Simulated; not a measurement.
# HfS2: what the settings do to the optical spectrum

Aim: to see which settings the spectrum of HfS2 depends on, and what each costs.

Program: an electronic-structure code. Level of theory: DFT, LDA, plane-wave PAW, default files, scalar-relativistic, independent-particle optical response without local fields. Results are calculated unless marked as measured.

Report form: the programs' logs are mostly left out.

## Step 1: Set-up

It takes space group P-3m1 (No. 164, trigonal). The conventional cell has a = 3.640 Å, b = 3.640 Å, c = 6.056 Å, α = 90.00°, β = 90.00°, γ = 120.00°. Nearest to Hf lie 6 S at 2.54 Å. Nearest to S lie 3 Hf at 2.54 Å. Farther neighbours and most contacts between anions are not listed.

Coordinates:

```cif
data_structure
_symmetry_space_group_name_H-M 'P-3m1'
_symmetry_Int_Tables_number 164
_cell_length_a 3.6397
_cell_length_b 3.6397
_cell_length_c 6.0556
_cell_angle_alpha 90.000
_cell_angle_beta 90.000
_cell_angle_gamma 120.000
_cell_volume 69.47
loop_
_atom_site_label
_atom_site_type_symbol
_atom_site_symmetry_multiplicity
_atom_site_Wyckoff_symbol
_atom_site_fract_x
_atom_site_fract_y
_atom_site_fract_z
_atom_site_occupancy
Hf1 Hf 1 a 0.00000 0.00000 0.00000 1
S1 S 2 d 0.33333 0.66667 0.23605 1
```

## Step 2: Spectrum

With the density converged, the vertical transitions are summed over the zone.

input.yaml

```yaml
crystal:
  lattice:
    - [3.63966418, 0.0, 0.0]
    - [-1.81983209, 3.1520416411, 0.0]
    - [0.0, 0.0, 6.05556247]
  atoms:
    - { symbol: Hf, position: [0.0, 0.0, 0.0] }
    - { symbol: S, position: [0.3333333333, 0.6666666667, 0.23604795] }
    - { symbol: S, position: [0.6666666667, 0.3333333333, 0.76395205] }
kpoints:
  mp_grid: { grid: [8, 8, 4] }
scf:
  occupations: { method: fixed }
hamiltonian:
  xc: lda
  pseudopotentials: { kind: paw }
output:
  optics:
    e_range: [0, 14]
    de: 0.05
    sigma: 0.1
    nscf_kmesh: { grid: [9, 9, 4] }
    bands: { spectra_wanted_up_to: 14 }
```

The run is started by

```sh
$ dft run input.yaml --threads 4 --pin off --max-ram 8192MiB --backend cpu --events-out ev --progress --plain --runs-dir out
```

The job ended after 77 s (4 threads of Intel Xeon at 2.50GHz (Skylake/Cascade Lake), shared host; peak memory 0.94 GiB).

This step gave:

* electronic dielectric constant ε∞, mean over x, y and z (by symmetry where fewer were run): 10.13
* absorption onset, first axis (α over 10⁴ cm⁻¹, or the direct gap if that lies higher): 1.827 eV
* main peak of Im epsilon, first axis: 2.475 eV
* photocurrent from vertical transitions in a film 500 nm thick on a perfect mirror (two passes), AM1.5G, no front reflection, all carriers collected: 18.90 mA/cm²
* least direct gap on the mesh: 1.827 eV
* bands summed: 42
* spectra valid up to: 20.03 eV
* program's estimate of the k-sum error in Im epsilon: 0.11 %
* electrons in the f-sum: 21.21

The Im ε has structure finer than the step of the table below, so its rows give means over 0.5 eV, whole bins alone (the curve runs from 0 to 14 eV). Peaks (eV: height): E ∥ x or y 2.45: 30.8, 6.10: 10.9; E ∥ z 2.05: 6.17, 5.90: 8.49, 8.45: 8.98, 13.45: 3.25.

Im ε against photon energy; means over each step:

```
photon energy (eV)  E ∥ x or y  E ∥ z
               1.0           0      0
               1.5      0.0545  0.135
               2.0        8.36   4.90
               2.5        25.0   4.53
               3.0        9.29   4.03
               3.5        3.90   3.64
               4.0        3.26   3.56
               4.5        4.83   3.14
               5.0        6.92   4.82
               5.5        9.73   6.89
               6.0        9.91   8.17
               6.5        8.99   6.97
               7.0        7.40   7.42
               7.5        5.07   7.37
               8.0        4.95   7.48
               8.5        4.28   8.30
               9.0        3.67   6.47
               9.5        3.72   4.27
              10.0        3.46   2.41
              10.5        2.47   2.22
              11.0        1.74   2.07
              11.5        1.78   1.76
              12.0        1.95   1.87
              12.5        2.00   2.13
              13.0        2.05   2.30
              13.5        1.87   2.88
```

## Step 3: Scissors of 0.4 eV

The gap is opened by hand; the transitions move up and the static response falls.

input.yaml: that of step 2 with these lines changed.

```diff
@@ -21,2 +21,3 @@
     sigma: 0.1
+    scissors: 0.4
     nscf_kmesh: { grid: [9, 9, 4] }
```

The job ended after 84 s (4 threads; peak memory 0.93 GiB; 5.4 min of CPU time).

Numbers from this step:

- electronic dielectric constant ε∞, mean over x, y and z (by symmetry where fewer were run): 9.235
- absorption onset, first axis (α over 10⁴ cm⁻¹, or the direct gap if that lies higher): 2.227 eV
- main peak of Im epsilon, first axis: 2.875 eV
- photocurrent from vertical transitions in a film 500 nm thick on a perfect mirror (two passes), AM1.5G, no front reflection, all carriers collected: 10.15 mA/cm²
- least direct gap on the mesh: 2.227 eV
- spectra valid up to: 20.43 eV

The Im ε, E ∥ x or y has structure finer than the step of the table below, so its rows give means over 0.5 eV, whole bins alone (the curve runs from 0 to 14 eV). Peaks (eV: height): base run 2.45: 30.8, 6.10: 10.9; scissors of 0.4 eV 2.85: 30.8, 6.50: 10.9.

The runs together, line E ∥ x or y. Table of Im ε, E ∥ x or y by photon energy; means over each step:

```
photon energy (eV)  base run  scissors of 0.4 eV
               1.0         0                   0
               1.5    0.0545                   0
               2.0      8.36               0.337
               2.5      25.0                12.5
               3.0      9.29                23.4
               3.5      3.90                7.57
               4.0      3.26                3.51
               4.5      4.83                3.56
               5.0      6.92                4.89
               5.5      9.73                7.78
               6.0      9.91                9.72
               6.5      8.99               10.00
               7.0      7.40                8.74
               7.5      5.07                6.95
               8.0      4.95                4.76
               8.5      4.28                5.02
               9.0      3.67                4.09
               9.5      3.72                3.65
              10.0      3.46                3.74
              10.5      2.47                3.25
              11.0      1.74                2.32
              11.5      1.78                1.67
              12.0      1.95                1.82
              12.5      2.00                2.01
              13.0      2.05                1.99
              13.5      1.87                2.04
```

ε∞ goes from 10.1 to 9.23, the least direct gap goes from 1.83 to 2.23 eV, the onset goes from 1.83 to 2.23 eV and the main peak goes from 2.47 to 2.87 eV, at about the same cost.

## Step 4: Scissors of 0.8 eV

input.yaml: that of step 3 with these lines changed.

```diff
@@ -21,3 +21,3 @@
     sigma: 0.1
-    scissors: 0.4
+    scissors: 0.8
     nscf_kmesh: { grid: [9, 9, 4] }
```

Run time: 87 s. Hardware: 4 threads; peak memory 0.93 GiB.

Numbers from this step:

```
electronic dielectric constant ε∞, mean over x, y and z (by symmetry where fewer were run)                                                          : 8.529
absorption onset, first axis (α over 10⁴ cm⁻¹, or the direct gap if that lies higher)                                                               : 2.627 eV
main peak of Im epsilon, first axis                                                                                                                 : 3.275 eV
photocurrent from vertical transitions in a film 500 nm thick on a perfect mirror (two passes), AM1.5G, no front reflection, all carriers collected : 4.744 mA/cm²
least direct gap on the mesh                                                                                                                        : 2.627 eV
bands summed                                                                                                                                        : 41
spectra valid up to                                                                                                                                 : 20.08 eV
electrons in the f-sum                                                                                                                              : 21.13
```

The Im ε, E ∥ x or y has structure finer than the step of the table below, so its rows give means over 0.5 eV, whole bins alone (the curve runs from 0 to 14 eV). Peaks (eV: height): base run 2.45: 30.8, 6.10: 10.9; scissors of 0.8 eV 3.25: 30.8, 6.90: 10.9.

The runs together, line E ∥ x or y. Im ε, E ∥ x or y against photon energy; means over each step:

```
photon energy (eV)  base run  scissors of 0.8 eV
               1.0         0                   0
               1.5    0.0545                   0
               2.0      8.36                   0
               2.5      25.0                1.24
               3.0      9.29                17.3
               3.5      3.90                19.8
               4.0      3.26                6.27
               4.5      4.83                3.26
               5.0      6.92                4.02
               5.5      9.73                5.00
               6.0      9.91                8.53
               6.5      8.99                9.66
               7.0      7.40                9.98
               7.5      5.07                8.48
               8.0      4.95                6.39
               8.5      4.28                4.64
               9.0      3.67                4.99
               9.5      3.72                3.93
              10.0      3.46                3.63
              10.5      2.47                3.74
              11.0      1.74                3.03
              11.5      1.78                2.17
              12.0      1.95                1.64
              12.5      2.00                1.84
              13.0      2.05                2.04
              13.5      1.87                2.01
```

ε∞ goes from 10.1 to 8.53, the least direct gap goes from 1.83 to 2.63 eV, the onset goes from 1.83 to 2.63 eV and the main peak goes from 2.47 to 3.27 eV, at about the same cost.

## Step 5: Scissors of 1.2 eV

A scissors shift moves all empty bands up rigidly, as a cheap stand-in for the quasiparticle correction.

input.yaml: that of step 4 with these lines changed.

```diff
@@ -21,3 +21,3 @@
     sigma: 0.1
-    scissors: 0.8
+    scissors: 1.2
     nscf_kmesh: { grid: [9, 9, 4] }
```

Elapsed: 76 s, on 4 threads; peak memory 0.96 GiB.

Numbers from this step:

* electronic dielectric constant ε∞, mean over x, y and z (by symmetry where fewer were run): 7.953
* absorption onset, first axis (α over 10⁴ cm⁻¹, or the direct gap if that lies higher): 3.027 eV
* main peak of Im epsilon, first axis: 3.675 eV
* photocurrent from vertical transitions in a film 500 nm thick on a perfect mirror (two passes), AM1.5G, no front reflection, all carriers collected: 1.719 mA/cm²
* least direct gap on the mesh: 3.027 eV
* bands summed: 40
* spectra valid up to: 20.32 eV
* electrons in the f-sum: 21.04

The runs together, line E ∥ x or y. Table of Im ε, E ∥ x or y by photon energy; read off at these points:

```
photon energy (eV)  base run  scissors of 1.2 eV
             1.500    9.8e-5                   0
             1.750     0.554                   0
             2.000      8.28                   0
             2.250      18.6                   0
             2.450      30.8                   0
             2.500      30.8                   0
             2.750      15.5             0.00126
             3.000      8.80                1.27
             3.250      5.46                9.79
             3.500      3.71                21.8
             3.650      3.20                30.8
             3.750      3.08                29.1
             4.000      3.15                13.5
             4.250      4.08                7.95
             4.500      5.68                5.01
             4.750      4.32                3.49
             5.000      7.33                3.05
             5.250      8.78                3.21
             5.500      10.4                4.53
             5.750      8.98                5.17
             6.000      10.1                4.77
             6.100      10.9                5.92
             6.250      9.74                7.83
             6.500      9.15                9.10
             6.750      8.23                10.5
             7.000      7.50                9.00
             7.250      6.28                10.6
             7.300      5.97                10.9
             7.500      4.90                9.42
             7.750      4.40                8.89
             8.000      5.31                8.21
             8.250      4.92                7.09
             8.500      4.36                5.97
             8.750      3.76                4.80
             9.000      3.70                4.35
             9.250      3.62                5.36
             9.500      3.69                4.73
             9.750      3.82                4.15
            10.000      3.50                3.79
            10.250      2.86                3.61
            10.500      2.48                3.70
            10.750      2.09                3.70
            11.000      1.68                3.82
            11.250      1.61                3.43
            11.500      1.81                2.73
            11.750      1.87                2.43
            12.000      1.89                1.99
            12.250      2.19                1.64
            12.500      1.88                1.62
            12.750      2.11                1.87
            13.000      2.01                1.85
            13.250      2.06                1.97
            13.500      1.84                2.13
            13.750      1.78                1.89
            14.000      1.68                2.10
```

ε∞ goes from 10.1 to 7.95, the least direct gap goes from 1.83 to 3.03 eV, the onset goes from 1.83 to 3.03 eV and the main peak goes from 2.47 to 3.67 eV, at about the same cost.

## Step 6: Scissors of 1.6 eV

input.yaml: that of step 5 with these lines changed.

```diff
@@ -21,3 +21,3 @@
     sigma: 0.1
-    scissors: 1.2
+    scissors: 1.6
     nscf_kmesh: { grid: [9, 9, 4] }
```

Elapsed: 81 s, on 4 threads; peak memory 0.92 GiB; 5.2 min of CPU time.

Numbers from this step:

```
electronic dielectric constant ε∞, mean over x, y and z (by symmetry where fewer were run)                                                          : 7.472
absorption onset, first axis (α over 10⁴ cm⁻¹, or the direct gap if that lies higher)                                                               : 3.427 eV
main peak of Im epsilon, first axis                                                                                                                 : 4.075 eV
photocurrent from vertical transitions in a film 500 nm thick on a perfect mirror (two passes), AM1.5G, no front reflection, all carriers collected : 0.5556 mA/cm²
least direct gap on the mesh                                                                                                                        : 3.427 eV
bands summed                                                                                                                                        : 39
spectra valid up to                                                                                                                                 : 17.97 eV
electrons in the f-sum                                                                                                                              : 20.94
```

The Im ε, E ∥ x or y has structure finer than the step of the table below, so its rows give means over 0.5 eV, whole bins alone (the curve runs from 0 to 14 eV). Peaks (eV: height): base run 2.45: 30.8, 6.10: 10.9; scissors of 1.6 eV 4.05: 30.8, 7.70: 10.9.

The runs together, line E ∥ x or y. Im ε, E ∥ x or y against photon energy; means over each step:

```csv
photon energy (eV),base run,scissors of 1.6 eV
1.0,0,0
1.5,0.0545,0
2.0,8.36,0
2.5,25.0,0
3.0,9.29,0.00390
3.5,3.90,5.21
4.0,3.26,24.5
4.5,4.83,11.8
5.0,6.92,4.47
5.5,9.73,3.14
6.0,9.91,4.75
6.5,8.99,6.04
7.0,7.40,9.57
7.5,5.07,9.73
8.0,4.95,9.36
8.5,4.28,7.78
9.0,3.67,5.46
9.5,3.72,4.83
10.0,3.46,4.55
10.5,2.47,3.72
11.0,1.74,3.67
11.5,1.78,3.62
12.0,1.95,2.64
12.5,2.00,1.86
13.0,2.05,1.72
13.5,1.87,1.89
```

ε∞ goes from 10.1 to 7.47, the least direct gap goes from 1.83 to 3.43 eV, the onset goes from 1.83 to 3.43 eV and the main peak goes from 2.47 to 4.07 eV, at about the same cost.

## Step 7: Scissors of 2 eV

input.yaml: that of step 6 with these lines changed.

```diff
@@ -21,3 +21,3 @@
     sigma: 0.1
-    scissors: 1.6
+    scissors: 2.0
     nscf_kmesh: { grid: [9, 9, 4] }
```

Run time: 78 s. Hardware: 4 threads; peak memory 0.92 GiB.

This step gave:

```
electronic dielectric constant ε∞, mean over x, y and z (by symmetry where fewer were run) : 7.062
absorption onset, first axis (α over 10⁴ cm⁻¹, or the direct gap if that lies higher)      : 3.827 eV
main peak of Im epsilon, first axis                                                        : 4.475 eV
least direct gap on the mesh                                                               : 3.827 eV
spectra valid up to                                                                        : 18.37 eV
```

The Im ε, E ∥ x or y has structure finer than the step of the table below, so its rows give means over 0.5 eV, whole bins alone (the curve runs from 0 to 14 eV). Peaks (eV: height): base run 2.45: 30.8, 6.10: 10.9; scissors of 2 eV 4.45: 30.8, 8.10: 10.9.

The runs together, line E ∥ x or y. Table of Im ε, E ∥ x or y by photon energy; means over each step:

| photon energy (eV) | base run | scissors of 2 eV |
| --- | --- | --- |
| 1.0 | 0 | 0 |
| 1.5 | 0.0545 | 0 |
| 2.0 | 8.36 | 0 |
| 2.5 | 25.0 | 0 |
| 3.0 | 9.29 | 0 |
| 3.5 | 3.90 | 0.0544 |
| 4.0 | 3.26 | 8.36 |
| 4.5 | 4.83 | 25.0 |
| 5.0 | 6.92 | 9.29 |
| 5.5 | 9.73 | 3.90 |
| 6.0 | 9.91 | 3.27 |
| 6.5 | 8.99 | 4.83 |
| 7.0 | 7.40 | 6.92 |
| 7.5 | 5.07 | 9.73 |
| 8.0 | 4.95 | 9.91 |
| 8.5 | 4.28 | 8.99 |
| 9.0 | 3.67 | 7.40 |
| 9.5 | 3.72 | 5.07 |
| 10.0 | 3.46 | 4.95 |
| 10.5 | 2.47 | 4.28 |
| 11.0 | 1.74 | 3.67 |
| 11.5 | 1.78 | 3.72 |
| 12.0 | 1.95 | 3.46 |
| 12.5 | 2.00 | 2.47 |
| 13.0 | 2.05 | 1.74 |
| 13.5 | 1.87 | 1.78 |

ε∞ goes from 10.1 to 7.06, the least direct gap goes from 1.83 to 3.83 eV, the onset goes from 1.83 to 3.83 eV and the main peak goes from 2.47 to 4.47 eV, at about the same cost.

## Step 8: Cost and result

Times are for 4 threads of Intel Xeon at 2.50GHz (Skylake/Cascade Lake), shared host. Results by setting:

| no. | run | absorption onset, first axis (α over 10⁴ cm⁻¹, or the direct gap if that lies higher) (eV) | electronic dielectric constant ε∞, mean over x, y and z (by symmetry where fewer were run) | main peak of Im epsilon, first axis (eV) | time | memory (GiB) |
| --- | --- | --- | --- | --- | --- | --- |
| 1 | spectrum | 1.827 | 10.13 | 2.475 | 77 s | 0.94 |
| 2 | scissors of 0.4 eV | 2.227 | 9.235 | 2.875 | 84 s | 0.93 |
| 3 | scissors of 0.8 eV | 2.627 | 8.529 | 3.275 | 87 s | 0.93 |
| 4 | scissors of 1.2 eV | 3.027 | 7.953 | 3.675 | 76 s | 0.96 |
| 5 | scissors of 1.6 eV | 3.427 | 7.472 | 4.075 | 81 s | 0.92 |
| 6 | scissors of 2 eV | 3.827 | 7.062 | 4.475 | 78 s | 0.92 |

## Step 9: Outcome

```
electronic dielectric constant ε∞, mean over x, y and z (by symmetry where fewer were run) (independent particles)                                  : 10.1
absorption onset, first axis (α over 10⁴ cm⁻¹, or the direct gap if that lies higher)                                                               : 1.83 eV
main peak of Im epsilon, first axis                                                                                                                 : 2.47 eV
photocurrent from vertical transitions in a film 500 nm thick on a perfect mirror (two passes), AM1.5G, no front reflection, all carriers collected : 18.9 mA/cm²
```

**Reading.** ε∞ moves most in “scissors of 2 eV” (-30 %), “scissors of 1.6 eV” (-26 %) and “scissors of 1.2 eV” (-21 %). Lines 0.1 eV wide carry a tail of absorption under the direct gap, past the threshold already at 1.74 eV. Across the runs of step 8 the absorption onset, first axis (α over 10⁴ cm⁻¹, or the direct gap if that lies higher) runs from 1.83 eV (spectrum) to 3.83 eV (scissors of 2 eV). Excitons and phonon-assisted transitions are missing, and so are local fields; LDA gaps are as a rule too small, which pulls the onset down and ε∞ up. In the base run ε includes the program's bounded estimate of what the bands above those summed add. Spin-orbit coupling is left out although heavy atoms are present.

[Logs are printed without paths, hosts, clocks, repeated set-up lines and the standing remarks that a program may print on its own settings, such as how far it seeks lower states.]

[Hosts, paths, dates, database ids (printed as entryN), source tags and the programs' standing remarks are cut or masked in the printed files.]
